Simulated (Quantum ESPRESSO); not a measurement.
# Energy-loss spectra of AlP at finite momentum

What would EELS show for AlP at finite q? The cell comes from an older database entry, whose edges can differ from later determinations, mostly by under a per cent.

Main program and level: Quantum ESPRESSO 7.5; DFT, PBE, plane waves with norm-conserving potentials (PseudoDojo), scalar-relativistic, Liouville-Lanczos linear response at finite momentum transfer.

The database entry behind the starting cell differs from later determinations by our own check (0.1 to 0.3 % short, probably kX units), so it need not match the best structure at ambient conditions.

## Step 1: Starting point

It takes space group F-43m (No. 216, cubic). The conventional cell has a = 5.451 Å, b = 5.451 Å, c = 5.451 Å, α = 90.00°, β = 90.00°, γ = 90.00°. Nearest to P lie 4 Al at 2.36 Å. Al has 4 P at 2.36 Å nearest. Farther neighbours are not listed.

## Step 2: Ground state

First the ground state: is it a metal or has it a gap?

This step: DFT, PBE, plane waves with norm-conserving potentials (PseudoDojo), scalar-relativistic, ground state (Quantum ESPRESSO 7.5).

File scf.in:

```
&control
  calculation = 'scf'
  prefix = 'x'
  outdir = './tmp'
  pseudo_dir = './'
  verbosity = 'high'
/
&system
  ibrav = 0
  nat = 2
  ntyp = 2
  ecutwfc = 70
  occupations = 'smearing'
  smearing = 'fd'
  degauss = 0.003675
  nbnd = 8
/
&electrons
  conv_thr = 1e-09
  electron_maxstep = 100
/
ATOMIC_SPECIES
  P 1.0 P.upf
  Al 1.0 Al.upf
CELL_PARAMETERS angstrom
  0.000000000000 2.725500000000 2.725500000000
  2.725500000000 0.000000000000 2.725500000000
  2.725500000000 2.725500000000 0.000000000000
ATOMIC_POSITIONS crystal
  P 0.750000000000 0.750000000000 0.750000000000
  Al 0.000000000000 0.000000000000 0.000000000000
K_POINTS automatic
  7 7 7 0 0 0
```

Run with:

```bash
mpirun -n 4 pw.x -nk 4 -in scf.in
```

What it wrote:

```text
for quantum simulation of materials; please cite

     using ibrav=0 with symmetry is DISCOURAGED, use correct ibrav instead

     G-vector sticks info
     --------------------
     sticks:   dense  smooth     PW     G-vecs:    dense   smooth      PW
     Sum        1027    1027    301                21595    21595    3479

     Using Slab Decomposition

     bravais-lattice index     =            0
     lattice parameter (alat)  =       7.2838  a.u.
[...]
hartree contribution      =       1.83844524 Ry
     xc contribution           =      -6.30704786 Ry
     ewald contribution        =     -17.46871052 Ry

     convergence has been achieved in   6 iterations

     XML data file, charge density, pseudopotentials, collected wavefunctions

                                        0.00s GPU  (     124 calls)

=------------------------------------------------------------------------------=
   JOB DONE.
=------------------------------------------------------------------------------=
[key lines of the parts left out:]
!    total energy              =     -18.57670321 Ry
the Fermi energy is     5.9159 ev
```

Run time: 1.9 s. Hardware: 4 MPI ranks of Arm Neoverse V2, shared host; peak memory 0.06 GiB; 7.4 s of CPU time.

Read-outs, printed or worked out from the files:

```
total energy           : -18.58 Ry
gap on the k-mesh      : 1.695 eV
direct gap on the mesh : 3.326 eV
```

There is a gap, 1.69 eV on this mesh (points off the mesh can give less).

## Step 3: Ground state with the final occupations

With the gap or the metal settled, the ground state is repeated with the fitting occupations, and the later steps take its density.

scf.in, as its differences from that of step 2:

```diff
@@ -12,6 +12,3 @@
   ecutwfc = 70
-  occupations = 'smearing'
-  smearing = 'fd'
-  degauss = 0.003675
-  nbnd = 8
+  occupations = 'fixed'
 /
```

Run with:

```bash
mpirun -n 4 pw.x -nk 4 -in scf.in
```

What it wrote:

```text
[banner, memory and clock lines left out]

     using ibrav=0 with symmetry is DISCOURAGED, use correct ibrav instead

     G-vector sticks info

     bravais-lattice index     =            0
     lattice parameter (alat)  =       7.2838  a.u.
     unit-cell volume          =     273.2531 (a.u.)^3
     number of atoms/cell      =            2
     number of atomic types    =            2
     number of electrons       =         8.00
     number of Kohn-Sham states=            4
[...]
!    total energy              =     -18.57670322 Ry
     estimated scf accuracy    <          3.3E-10 Ry

     The total energy is the sum of the following terms:
     one-electron contribution =       3.36059155 Ry
     hartree contribution      =       1.83847261 Ry
     xc contribution           =      -6.30705686 Ry
     ewald contribution        =     -17.46871052 Ry

     convergence has been achieved in  14 iterations

     XML data file, charge density, pseudopotentials, collected wavefunctions

                                        0.00s GPU  (     274 calls)
```

Run time: 2.5 s. Hardware: 4 MPI ranks; peak memory 0.06 GiB.

## Step 4: Loss function, TDDFT

The inverse dielectric function at finite momentum is what electrons and inelastic X-rays measure.

This step: DFT, PBE, plane waves with norm-conserving potentials (PseudoDojo), scalar-relativistic, Liouville-Lanczos linear response at finite momentum transfer (Quantum ESPRESSO 7.5).

File eels.in:

```
&lr_input
  prefix = 'x'
  outdir = './tmp'
  restart = .false.
/
&lr_control
  calculator = 'lanczos'
  itermax = 300
  q1 = 0.18404
  q2 = 0.0
  q3 = 0.0
  approximation = 'TDDFT'
  pseudo_hermitian = .true.
/
```

File spectrum.in:

```
&lr_input
  prefix = 'x'
  outdir = './tmp'
  eels = .true.
  itermax0 = 300
  itermax = 20000
  extrapolation = 'osc'
  epsil = 0.02205
  units = 1
  start = 0.0
  end = 40
  increment = 0.08
/
```

Run with:

```bash
mpirun -n 4 turbo_eels.x -nk 4 -in eels.in
turbo_spectrum.x -in spectrum.in
```

What it wrote:

```text
[banner, memory and clock lines left out]

     IMPORTANT: XC functional enforced from input :
     Exchange-correlation= PBE
                           (   1   4   3   4   0   0   0)
     Any further DFT definition will be discarded

     G-vector sticks info

     I. Timrov, N. Vast, R. Gebauer, and S. Baroni,
     Electron energy loss and inelastic x-ray scattering cross sections
     from time-dependent density-functional perturbation theory
     Phys. Rev. B 88, 064301 (2013); ibid. 91, 139901 (2015).

     I. Timrov, N. Vast, R. Gebauer, and S. Baroni,
     to time-dependent density-functional perturbation theory
     Comp. Phys. Commun. 196, 460 (2015).

     O. Motornyi, N. Vast, I. Timrov, O. Baseggio, S. Baroni, and A. Dal Corso
     Electron energy loss spectroscopy of bulk gold with ultrasoft
     pseudopotentials and the Liouville-Lanczos method
     Phys. Rev. B  102, 035156 (2020).

     Using the TDDFT approximation

     Transferred momentum: q = (   0.18404   0.00000   0.00000  ) in units 2*pi/a

     G-vector sticks info

     bravais-lattice index     =            0
     lattice parameter (alat)  =       7.2838  a.u.
     unit-cell volume          =     273.2531 (a.u.)^3
     number of atoms/cell      =            2
     number of atomic types    =            2
     number of electrons       =         8.00
     number of Kohn-Sham states=            4
     kinetic-energy cutoff     =      70.0000  Ry
     charge density cutoff     =     280.0000  Ry
     Exchange-correlation= PBE
                           (   1   4   3   4   0   0   0)

     celldm(1)=   7.283834  celldm(2)=   0.000000  celldm(3)=   0.000000
     celldm(4)=   0.000000  celldm(5)=   0.000000  celldm(6)=   0.000000

     crystal axes: (cart. coord. in units of alat)
               a(1) = (   0.000000   0.707107   0.707107 )
               a(2) = (   0.707107   0.000000   0.707107 )
               a(3) = (   0.707107   0.707107   0.000000 )

     reciprocal axes: (cart. coord. in units 2 pi/alat)
               b(1) = ( -0.707107  0.707107  0.707107 )
               b(2) = (  0.707107 -0.707107  0.707107 )
               b(3) = (  0.707107  0.707107 -0.707107 )

     ./P.upf
     Pseudo is Norm-conserving + core correction, Zval =  5.0
     Generated using ONCVPSP code by D. R. Hamann
     Using radial grid of 1298 points,  6 beta functions with:
                l(1) =   0
                l(2) =   0
                l(3) =   1
                l(4) =   1
                l(5) =   2
                l(6) =   2

     ./Al.upf
     Pseudo is Norm-conserving + core correction, Zval =  3.0
     Generated using ONCVPSP code by D. R. Hamann
     Using radial grid of 1876 points,  6 beta functions with:
                l(1) =   0
                l(2) =   0
                l(3) =   1
                l(4) =   1
                l(5) =   2
                l(6) =   2

     atomic species   valence    mass     pseudopotential
     P                 5.00     1.00000     P ( 1.00)
     Al                3.00     1.00000     Al( 1.00)

     24 Sym. Ops. (no inversion) found

   Cartesian axes

     site n.     atom                  positions (alat units)
         1        P      tau(   1) = (   1.0606602   1.0606602   1.0606602  )
         2        Al     tau(   2) = (   0.0000000   0.0000000   0.0000000  )

     number of k points=   224

     Number of k-points >= 100: set verbosity='high' to print them.

     Dense  grid:    21595 G-vectors     FFT dimensions: (  40,  40,  40)

     The potential is recalculated from file :

     Starting wfcs are    8 atomic wfcs

     Band Structure Calculation
     Davidson diagonalization with overlap

     ethr =  1.00E-11,  avg # of iterations = 16.3

     End of band structure calculation

     Number of k-points >= 100: set verbosity='high' to print the bands.

     highest occupied level (ev):     5.0805

     XML data file, pseudopotentials, collected wavefunctions

     bravais-lattice index     =            0
     lattice parameter (a_0)   =       7.2838  a.u.
     unit-cell volume          =     273.2531 (a.u.)^3
     number of atoms/cell      =            2
     number of atomic types    =            2
     kinetic-energy cut-off    =      70.0000  Ry
     charge density cut-off    =     280.0000  Ry
     Exchange-correlation= PBE
                           (   1   4   3   4   0   0   0)

     celldm(1)=    7.28383  celldm(2)=    0.00000  celldm(3)=    0.00000
     celldm(4)=    0.00000  celldm(5)=    0.00000  celldm(6)=    0.00000

     crystal axes: (cart. coord. in units of a_0)
               a(1) = (  0.0000  0.7071  0.7071 )
               a(2) = (  0.7071  0.0000  0.7071 )
               a(3) = (  0.7071  0.7071  0.0000 )

     reciprocal axes: (cart. coord. in units 2 pi/a_0)
               b(1) = ( -0.7071  0.7071  0.7071 )
               b(2) = (  0.7071 -0.7071  0.7071 )
               b(3) = (  0.7071  0.7071 -0.7071 )

     Atoms inside the unit cell:

   Cartesian axes

     site n.  atom      mass           positions (a_0 units)
        1     P       1.0000   tau( 1) = (    1.06066    1.06066    1.06066  )
        2     Al      1.0000   tau( 2) = (    0.00000    0.00000    0.00000  )

      4 Sym.Ops. (no q -> -q+G )

                                    s                        frac. trans.

      isym =  1     identity

 cryst.   s( 1) = (     1          0          0      )
                  (     0          1          0      )
                  (     0          0          1      )

 cart.    s( 1) = (  1.0000000 -0.0000000  0.0000000 )
                  ( -0.0000000  1.0000000  0.0000000 )
                  ( -0.0000000  0.0000000  1.0000000 )

 cryst.   s( 2) = (    -1          0          0      )
                  (    -1          0          1      )
                  (    -1          1          0      )

 cart.    s( 2) = (  1.0000000  0.0000000 -0.0000000 )
                  ( -0.0000000 -1.0000000 -0.0000000 )
                  ( -0.0000000 -0.0000000 -1.0000000 )

 cryst.   s( 3) = (    -1          0          0      )
                  (    -1          1          0      )
                  (    -1          0          1      )

 cart.    s( 3) = (  1.0000000 -0.0000000  0.0000000 )
                  ( -0.0000000 -0.0000000 -1.0000000 )
                  ( -0.0000000 -1.0000000 -0.0000000 )

 cryst.   s( 4) = (     1          0          0      )
                  (     0          0          1      )
                  (     0          1          0      )

 cart.    s( 4) = (  1.0000000  0.0000000 -0.0000000 )
                  ( -0.0000000  0.0000000  1.0000000 )
                  ( -0.0000000  1.0000000  0.0000000 )

     G cutoff =  376.2863  (  21595 G-vectors)     FFT grid: ( 40, 40, 40)
     number of k points=   224
                       cart. coord. in units 2pi/a_0
        k(    1) = (   0.0000000   0.0000000   0.0000000), wk =   0.0058309
        k(    2) = (   0.1840400   0.0000000   0.0000000), wk =   0.0000000
        k(    3) = (   0.1010153   0.1010153  -0.1010153), wk =   0.0116618
        k(    4) = (   0.2850553   0.1010153  -0.1010153), wk =   0.0000000
        k(    5) = (   0.2020305   0.2020305  -0.2020305), wk =   0.0116618
        k(    6) = (   0.3860705   0.2020305  -0.2020305), wk =   0.0000000
        k(    7) = (   0.3030458   0.3030458  -0.3030458), wk =   0.0116618
        k(    8) = (   0.4870858   0.3030458  -0.3030458), wk =   0.0000000
        k(    9) = (   0.2020305  -0.0000000   0.0000000), wk =   0.0058309
        k(   10) = (   0.3860705  -0.0000000   0.0000000), wk =   0.0000000
        k(   11) = (   0.3030458   0.1010153  -0.1010153), wk =   0.0116618
        k(   12) = (   0.4870858   0.1010153  -0.1010153), wk =   0.0000000
        k(   13) = (   0.4040610   0.2020305  -0.2020305), wk =   0.0116618
        k(   14) = (   0.5881010   0.2020305  -0.2020305), wk =   0.0000000
        k(   15) = (  -0.2020305  -0.4040610   0.4040610), wk =   0.0116618
        k(   16) = (  -0.0179905  -0.4040610   0.4040610), wk =   0.0000000
[...]
k(  217) = (   0.4040610   0.6060915  -0.0000000), wk =   0.0233236
        k(  218) = (   0.5881010   0.6060915  -0.0000000), wk =   0.0000000
        k(  219) = (   0.6060915   0.0000000  -0.4040610), wk =   0.0233236
        k(  220) = (   0.7901315   0.0000000  -0.4040610), wk =   0.0000000
        k(  221) = (  -0.6060915  -0.0000000  -0.4040610), wk =   0.0233236
        k(  222) = (  -0.4220515  -0.0000000  -0.4040610), wk =   0.0000000
        k(  223) = (  -0.0000000  -0.4040610  -0.6060915), wk =   0.0233236
        k(  224) = (   0.1840400  -0.4040610  -0.6060915), wk =   0.0000000

     ./P.upf
     Pseudo is Norm-conserving + core correction, Zval =  5.0
     Generated using ONCVPSP code by D. R. Hamann
     Using radial grid of 1298 points,  6 beta functions with:
                l(1) =   0
                l(2) =   0
                l(3) =   1
                l(4) =   1
                l(5) =   2
                l(6) =   2

     ./Al.upf
     Pseudo is Norm-conserving + core correction, Zval =  3.0
     Generated using ONCVPSP code by D. R. Hamann
     Using radial grid of 1876 points,  6 beta functions with:
                l(1) =   0
                l(2) =   0
                l(3) =   1
                l(4) =   1
                l(5) =   2
                l(6) =   2

     LANCZOS LINEAR-RESPONSE SPECTRUM CALCULATION

     Using the pseudo-Hermitian Lanczos algorithm

     Number of Lanczos iterations =    300

     Lanczos iteration:      1
     alpha(00000001)=  0.000000
     beta (00000001)=  0.309947
     gamma(00000001)=  0.309947
     z1=       1  0.000000000000000E+00  0.000000000000000E+00

     Lanczos iteration:      2
     alpha(00000002)=  0.000000
     beta (00000002)=  2.894025
     gamma(00000002)=  2.894025
     z1=       1  0.107098796892819E+00  0.124886307166578E-16

     Lanczos iteration:      3
     alpha(00000003)=  0.000000
     beta (00000003)= 26.282581
     gamma(00000003)= 26.282581
     z1=       1  0.000000000000000E+00  0.000000000000000E+00

     Lanczos iteration:      4
     alpha(00000004)=  0.000000
     beta (00000004)= 42.075006
     gamma(00000004)= 42.075006
     z1=       1 -0.669003538202911E-01  0.121069095493929E-15

     Lanczos iteration:      5
     alpha(00000005)=  0.000000
     beta (00000005)= 33.288247
     gamma(00000005)= 33.288247
     z1=       1  0.000000000000000E+00  0.000000000000000E+00

     Lanczos iteration:      6
     alpha(00000006)=  0.000000
     beta (00000006)= 40.325352
     gamma(00000006)= 40.325352
     z1=       1  0.552256928953426E-01 -0.340553802243416E-15

     Lanczos iteration:      7
     alpha(00000007)=  0.000000
     beta (00000007)= 28.766874
     gamma(00000007)= 28.766874
     z1=       1  0.000000000000000E+00  0.000000000000000E+00

     Lanczos iteration:      8
     alpha(00000008)=  0.000000
     beta (00000008)= 32.506369
     gamma(00000008)= 32.506369
     z1=       1 -0.488725928802298E-01  0.807749109297114E-15

     Lanczos iteration:      9
     alpha(00000009)=  0.000000
     beta (00000009)= 42.190273
     gamma(00000009)= 42.190273
     z1=       1  0.000000000000000E+00  0.000000000000000E+00

     Lanczos iteration:     10
     alpha(00000010)=  0.000000
     beta (00000010)= 31.404841
     gamma(00000010)= 31.404841
     z1=       1  0.656570136495550E-01 -0.154341466095479E-14

[... 280 further cycles ...]
     Lanczos iteration:    291
     alpha(00000291)=  0.000000
     beta (00000291)= 34.930426
     gamma(00000291)= 34.930426
     z1=       1  0.000000000000000E+00  0.000000000000000E+00

     Lanczos iteration:    292
     alpha(00000292)=  0.000000
     beta (00000292)= 35.148974
     gamma(00000292)= 35.148974
     z1=       1 -0.342508980954261E-02 -0.574004649963721E-13

     Lanczos iteration:    293
     alpha(00000293)=  0.000000
     beta (00000293)= 34.833064
     gamma(00000293)= 34.833064
     z1=       1  0.000000000000000E+00  0.000000000000000E+00

     Lanczos iteration:    294
     alpha(00000294)=  0.000000
     beta (00000294)= 35.176894
     gamma(00000294)= 35.176894
     z1=       1  0.339161189855859E-02  0.576987366373194E-13

     Lanczos iteration:    295
     alpha(00000295)=  0.000000
     beta (00000295)= 34.947606
     gamma(00000295)= 34.947606
     z1=       1  0.000000000000000E+00  0.000000000000000E+00

     Lanczos iteration:    296
     alpha(00000296)=  0.000000
     beta (00000296)= 35.257581
     gamma(00000296)= 35.257581
     z1=       1 -0.336179368912859E-02 -0.579785175490281E-13

     Lanczos iteration:    297
     alpha(00000297)=  0.000000
     beta (00000297)= 34.796886
     gamma(00000297)= 34.796886
     z1=       1  0.000000000000000E+00  0.000000000000000E+00

     Lanczos iteration:    298
     alpha(00000298)=  0.000000
     beta (00000298)= 35.295621
     gamma(00000298)= 35.295621
     z1=       1  0.331429076260426E-02  0.578782508709299E-13

     Lanczos iteration:    299
     alpha(00000299)=  0.000000
     beta (00000299)= 34.820963
     gamma(00000299)= 34.820963
     z1=       1  0.000000000000000E+00  0.000000000000000E+00

     Lanczos iteration:    300
     alpha(00000300)=  0.000000
     beta (00000300)= 35.242238
     gamma(00000300)= 35.242238
     z1=       1 -0.327467261167366E-02 -0.578385724595487E-13
     End of Lanczos iterations

     Finished linear response calculation...

                                        0.00s GPU  (     150 calls)
                                        0.00s GPU  (    4200 calls)

     US routines

     EELS routines
                                        0.00s GPU  (     150 calls)
```

The job ended after 76 s (4 MPI ranks; peak memory 0.11 GiB; 5 min of CPU time).

Read-outs, printed or worked out from the files:

```
f-sum rule violated by                                    : 13.1 %
centre of weight of the strongest loss peak in the window : 17.09 eV
```

(Continued in part 2 of 2.)

[Machine, clock, banner and «Message from routine» lines are left out of the logs.]

[Logs are printed without paths, hosts, clocks, repeated set-up lines and the standing remarks that a program may print on its own settings, such as how far it seeks lower states.]

[Hosts, paths, dates, database ids (printed as entryN), source tags and the programs' standing remarks are cut or masked in the printed files.]
